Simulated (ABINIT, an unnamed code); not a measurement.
**Quasiparticle gap of TlCl (Pm-3m) in ABINIT**

Aim: the G0W0 gap of TlCl (Pm-3m) on PBE, step by step.

Program: ABINIT 10.8.3. Level of theory: PBE and many-body steps on it, plane waves. Results are calculated unless marked as measured.

Most raw output is cut from this account.

The database entry behind the starting cell differs from later determinations by our own check (0.1 to 0.3 % short, probably kX units), so it need not match the best structure at ambient conditions.

### Step 1. The structure

It takes space group Pm-3m (No. 221, cubic). The conventional cell has a = 3.834 Å, b = 3.834 Å, c = 3.834 Å, α = 90.00°, β = 90.00°, γ = 90.00°. Nearest to Tl lie 8 Cl at 3.32 Å. Cl has 8 Tl at 3.32 Å nearest. Farther neighbours and most contacts between anions are not listed.

The cell and positions come from the Crystallography Open Database and are kept as given unless a step says otherwise. Spin-orbit coupling is left out unless a step names it.

### Step 2. Ground state

This step: ABINIT 10.8.3; DFT, PBE, plane waves, norm-conserving pseudopotentials.

The ground-state density comes first.

File run.abi:

```
acell 3*1.0 Angstrom
rprim 
  3.834000000000 0.000000000000 0.000000000000
  0.000000000000 3.834000000000 0.000000000000
  0.000000000000 0.000000000000 3.834000000000
ntypat 2
znucl 81 17
natom 2
typat 1 2
xred 
  0.000000000000 0.000000000000 0.000000000000
  0.500000000000 0.500000000000 0.500000000000
pp_dirpath "pseudos"
pseudos "Tl.upf, Cl.upf"
ecut 27
ngkpt 6 6 6
nshiftk 1
shiftk 0 0 0
kptopt 1
chksymbreak 0
nband 15
occopt 1
tolvrs 1e-10
nstep 60
prtwf 0
optforces 0
optstress 0
indata_prefix "in"
outdata_prefix "out"
tmpdata_prefix "tmp"
```

Command:

```
OMP_NUM_THREADS=1 mpirun -n 4 abinit run.abi > log
```

The job ended after 6.8 s (4 MPI ranks of Arm Neoverse V2, shared host; peak memory 0.29 GiB; 25 s of CPU time).

This step gave:

* total energy: -2102.8212 eV
* gap: 2.083 eV
* k of the valence top: 0.5, 0, 0
* k of the conduction bottom: 0.5, 0, 0
* least direct gap: 2.083 eV

The gap is direct, at (0.500, 0.000, 0.000).

### Step 3. Bands along the symmetry lines

The cheap functional maps the bands first; the places of the edges decide which points the dearer methods must see.

File run.abi:

```
acell 3*1.0 Angstrom
rprim 
  3.834000000000 0.000000000000 0.000000000000
  0.000000000000 3.834000000000 0.000000000000
  0.000000000000 0.000000000000 3.834000000000
ntypat 2
znucl 81 17
natom 2
typat 1 2
xred 
  0.000000000000 0.000000000000 0.000000000000
  0.500000000000 0.500000000000 0.500000000000
pp_dirpath "pseudos"
pseudos "Tl.upf, Cl.upf"
ecut 27
iscf -2
irdden 1
kptopt 0
nkpt 50
kpt 
  0.00000000 0.00000000 0.00000000
  0.00000000 0.06250000 0.00000000
  0.00000000 0.12500000 0.00000000
  0.00000000 0.18750000 0.00000000
  0.00000000 0.25000000 0.00000000
  0.00000000 0.31250000 0.00000000
  0.00000000 0.37500000 0.00000000
  0.00000000 0.43750000 0.00000000
  0.00000000 0.50000000 0.00000000
  0.06250000 0.50000000 0.00000000
  0.12500000 0.50000000 0.00000000
  0.18750000 0.50000000 0.00000000
  0.25000000 0.50000000 0.00000000
  0.31250000 0.50000000 0.00000000
  0.37500000 0.50000000 0.00000000
  0.43750000 0.50000000 0.00000000
  0.50000000 0.50000000 0.00000000
  0.43750000 0.43750000 0.00000000
  0.37500000 0.37500000 0.00000000
  0.31250000 0.31250000 0.00000000
  0.25000000 0.25000000 0.00000000
  0.18750000 0.18750000 0.00000000
  0.12500000 0.12500000 0.00000000
  0.06250000 0.06250000 0.00000000
  0.00000000 0.00000000 0.00000000
  0.06250000 0.06250000 0.06250000
  0.12500000 0.12500000 0.12500000
  0.18750000 0.18750000 0.18750000
  0.25000000 0.25000000 0.25000000
  0.31250000 0.31250000 0.31250000
  0.37500000 0.37500000 0.37500000
  0.43750000 0.43750000 0.43750000
  0.50000000 0.50000000 0.50000000
  0.43750000 0.50000000 0.43750000
  0.37500000 0.50000000 0.37500000
  0.31250000 0.50000000 0.31250000
  0.25000000 0.50000000 0.25000000
  0.18750000 0.50000000 0.18750000
  0.12500000 0.50000000 0.12500000
  0.06250000 0.50000000 0.06250000
  0.00000000 0.50000000 0.00000000
  0.50000000 0.50000000 0.50000000
  0.50000000 0.50000000 0.43750000
  0.50000000 0.50000000 0.37500000
  0.50000000 0.50000000 0.31250000
  0.50000000 0.50000000 0.25000000
  0.50000000 0.50000000 0.18750000
  0.50000000 0.50000000 0.12500000
  0.50000000 0.50000000 0.06250000
  0.50000000 0.50000000 0.00000000
istwfk *1
nband 17
nbdbuf 2
tolwfr 1e-08
nstep 40
prtwf 0
prtvol 0
indata_prefix "in"
outdata_prefix "out"
tmpdata_prefix "tmp"
```

Run time: 8.2 s. Hardware: 4 MPI ranks; peak memory 0.29 GiB.

Numbers from this step:

```yaml
gap: 2.083 eV
k_of_the_valence_top: 0, 0.5, 0
k_of_the_conduction_bottom: 0, 0.5, 0
least_direct_gap: 2.083 eV
```

The gap is 2.083 eV, as in the run before at this level.

Electronic bands along the path, in eV, zero at the top of the highest filled band:

```csv
point,band 7,band 8,band 9,band 10,band 11,band 12,band 13,band 14
Γ,-4.56,-1.52,-1.52,-1.52,7.80,7.80,7.82,7.82
halfway,-5.02,-1.32,-1.32,-1.02,4.44,7.18,7.18,8.17
X,-5.44,-1.09,-1.09,0.00,2.08,6.56,6.56,8.76
halfway,-4.87,-2.21,-1.07,-1.01,3.49,5.45,7.27,9.28
M,-3.37,-2.98,-2.98,-1.05,4.89,4.89,8.41,8.46
halfway,-4.88,-2.28,-1.19,-0.48,4.12,5.60,7.27,9.34
Γ,-4.56,-1.52,-1.52,-1.52,7.80,7.80,7.82,7.82
halfway,-4.60,-1.97,-1.97,-0.62,4.83,4.83,5.36,10.59
R,-2.16,-2.01,-2.01,-2.01,2.54,2.54,2.54,12.84
halfway,-4.30,-2.19,-1.60,-1.27,3.74,4.04,6.31,10.50
X,-5.44,-1.09,-1.09,0.00,2.08,6.56,6.56,8.76
jump to R,-2.16,-2.01,-2.01,-2.01,2.54,2.54,2.54,12.84
halfway,-2.89,-2.56,-2.56,-1.57,3.67,3.67,4.82,10.16
M,-3.37,-2.98,-2.98,-1.05,4.89,4.89,8.41,8.46
```

### Step 4. Empty states on the mesh, 4×4×4 mesh, 66 bands

The sums over transitions need many empty states on a uniform mesh; this step solves for them.

File run.abi:

```
acell 3*1.0 Angstrom
rprim 
  3.834000000000 0.000000000000 0.000000000000
  0.000000000000 3.834000000000 0.000000000000
  0.000000000000 0.000000000000 3.834000000000
ntypat 2
znucl 81 17
natom 2
typat 1 2
xred 
  0.000000000000 0.000000000000 0.000000000000
  0.500000000000 0.500000000000 0.500000000000
pp_dirpath "pseudos"
pseudos "Tl.upf, Cl.upf"
ecut 27
ngkpt 4 4 4
nshiftk 1
shiftk 0 0 0
kptopt 1
chksymbreak 0
iscf -2
irdden 1
istwfk *1
nband 66
nbdbuf 6
tolwfr 1e-09
nstep 60
prtvol 0
indata_prefix "in"
outdata_prefix "out"
tmpdata_prefix "tmp"
```

Run time: 10 s. Hardware: 4 MPI ranks; peak memory 0.28 GiB; 41 s of CPU time.

This step gave:

```
gap                                                           : 2.083 eV
k of the valence top                                          : 0.5, 0, 0
k of the conduction bottom                                    : 0.5, 0, 0
least direct gap                                              : 2.083 eV
k points computed                                             : 10
lowest point of the top converged band, above the valence top : 46.44 eV
```

On this mesh the gap is 2.083 eV.

### Step 5. Screening, 4×4×4 mesh, 60 bands, screening to 119.7 eV

The RPA dielectric matrix is built and inverted for each q.

This step: RPA screening on PBE, plane waves, norm-conserving pseudopotentials.

Changes to run.abi since step 4:

```diff
@@ -20,10 +20,11 @@
 chksymbreak 0
-iscf -2
-irdden 1
 istwfk *1
-nband 66
-nbdbuf 6
-tolwfr 1e-09
-nstep 60
-prtvol 0
+occopt 1
+irdwfk 1
+optdriver 3
+nband 60
+ecuteps 4.4
+inclvkb 2
+awtr 1
+symchi 1
 indata_prefix "in"
```

It took 11 s on 4 MPI ranks; peak memory 0.55 GiB; 42 s of CPU time.

Numbers from this step:

- ε∞ with local fields, on this mesh, along the program's q direction: 5.487
- the same without local fields: 6.559
- plasma frequency: 22.12 eV
- plane waves in the screening matrix: 171

Local fields lower ε∞ by 16 %. On a Γ-centred mesh this coarse the value itself is usually too large, while a short band sum pulls it down.

### Step 6. Self-energy, 4×4×4 mesh, 60 bands, screening to 119.7 eV

The self-energy is evaluated for the states that the input lists, and the levels follow from it, in one-shot runs by the linearised quasiparticle equation.

This step: G0W0 on PBE, plane waves, norm-conserving pseudopotentials.

Changes to run.abi since step 5:

```diff
@@ -23,8 +23,17 @@
 irdwfk 1
-optdriver 3
+optdriver 4
 nband 60
+gwcalctyp 0
+ecutsigx 27
+symsigma 1
+nkptgw 2
+kptgw 
+  0.5000000000 0.0000000000 0.0000000000
+  0.0000000000 0.0000000000 0.0000000000
+bdgw 
+  8 13
+  8 12
 ecuteps 4.4
-inclvkb 2
-awtr 1
-symchi 1
+irdscr 1
+ppmodel 1
 indata_prefix "in"
```

It took 5.2 s on 4 MPI ranks; peak memory 0.48 GiB.

Numbers from this step:

* G0W0 gap on the points computed: 3.136 eV
* starting gap on the mesh: 2.083 eV
* k of the valence top: 0.5, 0, 0
* k of the conduction bottom: 0.5, 0, 0
* Z at the valence top: 0.793
* Z at the conduction bottom: 0.829
* least direct G0W0 gap on the computed points: 3.136 eV

The gap on the mesh goes from 2.08 eV to 3.14 eV, a correction of +1.05 eV.

Limits: finite bands, cutoff and mesh; exchange with frozen shells missing; no spin-orbit coupling; coarse k mesh. v1 is the top filled band, c1 the lowest empty one. The levels before and after the correction (eV, zero at the valence-band top of each column):

```csv
,conduction bottom,valence top
Kohn-Sham,2.08,0.00
G0W0,3.14,0.00
```

```csv
,level,energy (eV)
Kohn-Sham,(0.5 0 0) v3-v2,-1.092
Kohn-Sham,(0.5 0 0) v1,0.000
Kohn-Sham,(0.5 0 0) c1,2.083
Kohn-Sham,(0.5 0 0) c2-c3,6.561
G0W0,(0.5 0 0) v3-v2,-1.028
G0W0,(0.5 0 0) v1,0.000
G0W0,(0.5 0 0) c1,3.136
G0W0,(0.5 0 0) c2-c3,7.935
```

### Step 7. Where the time went

Times are wall times on 4 MPI ranks of Arm Neoverse V2, shared host, good to a factor of about two.

```csv
step,time,share,memory (GiB)
ground state,6.8 s,17 %,0.29
bands along the symmetry lines,8.2 s,20 %,0.29
empty states on the mesh,10 s,25 %,0.28
screening,11 s,26 %,0.55
self-energy,5.2 s,13 %,0.48
```

### Step 8. Summary of results

| Item | Value |
| --- | --- |
| PBE gap | 2.08 eV, direct |
| G0W0 gap on the mesh | 3.14 eV |
| GW settings | 4×4×4 mesh, 60 bands, screening to 119.7 eV, Godby-Needs plasmon pole |
| known limits | not at the basis limit; exchange with frozen shells missing; no spin-orbit coupling; coarse k mesh |

G0W0 moves the gap on the mesh from 2.08 eV to 3.14 eV (+1.05 eV), with Z of 0.79 and 0.83 at the edges. Local fields lower the RPA ε∞ on this mesh from 6.56 to 5.49; a Γ-centred mesh this coarse tends to raise both, most where the direct gap is narrow, while a short band sum lowers them. Only 2 of the mesh's irreducible points were corrected, so a valley elsewhere could overtake. Bands and cutoff are finite, so the gap is not at the basis limit. The miss can reach some tenths of an eV and take either sign; the mesh is an error of its own. In the G0W0 run levels were corrected at 2 k points alone, so a gap called «on the mesh» is the least over those, and an edge elsewhere would be missed. The 4×4×4 mesh is coarse for this cell, which bears on the long-range parts of exchange and screening. Where an edge is built on 6p states of lead, bismuth or thallium, scalar-relativistic gaps usually stand too wide, by a few tenths to over one eV. The norm-conserving file of at least one element keeps a d shell over frozen s and p shells of the same row. Exchange with those shells is missing from the self-energy, an error of 0.3 to 0.9 eV in cases checked, whose sign depends on which edge lies on those atoms. The many-body steps are scalar-relativistic: spin-orbit coupling is not in them.

[Paths, hosts, dates, memory and timing lines, banners, echoed tables and standing remarks are left out of the program output.]

[Logs are printed without paths, hosts, clocks, repeated set-up lines and the standing remarks that a program may print on its own settings, such as how far it seeks lower states.]

[Runs of the session that timed out or met a known fault of the program may be left out.]

[Hosts, paths, dates, database ids (printed as entryN), source tags and the programs' standing remarks are cut or masked in the printed files.]

[G0W0 gaps are taken among the corrected bands and points alone; a level outside them can change the order at an edge.]

[Where the unnamed code stands beside ABINIT at settings called matched, ABINIT's density can come from a denser mesh and the files from another edition; pairs whose starting gaps differed by over 0.03 eV were left out, so agreement reads better than it is.]
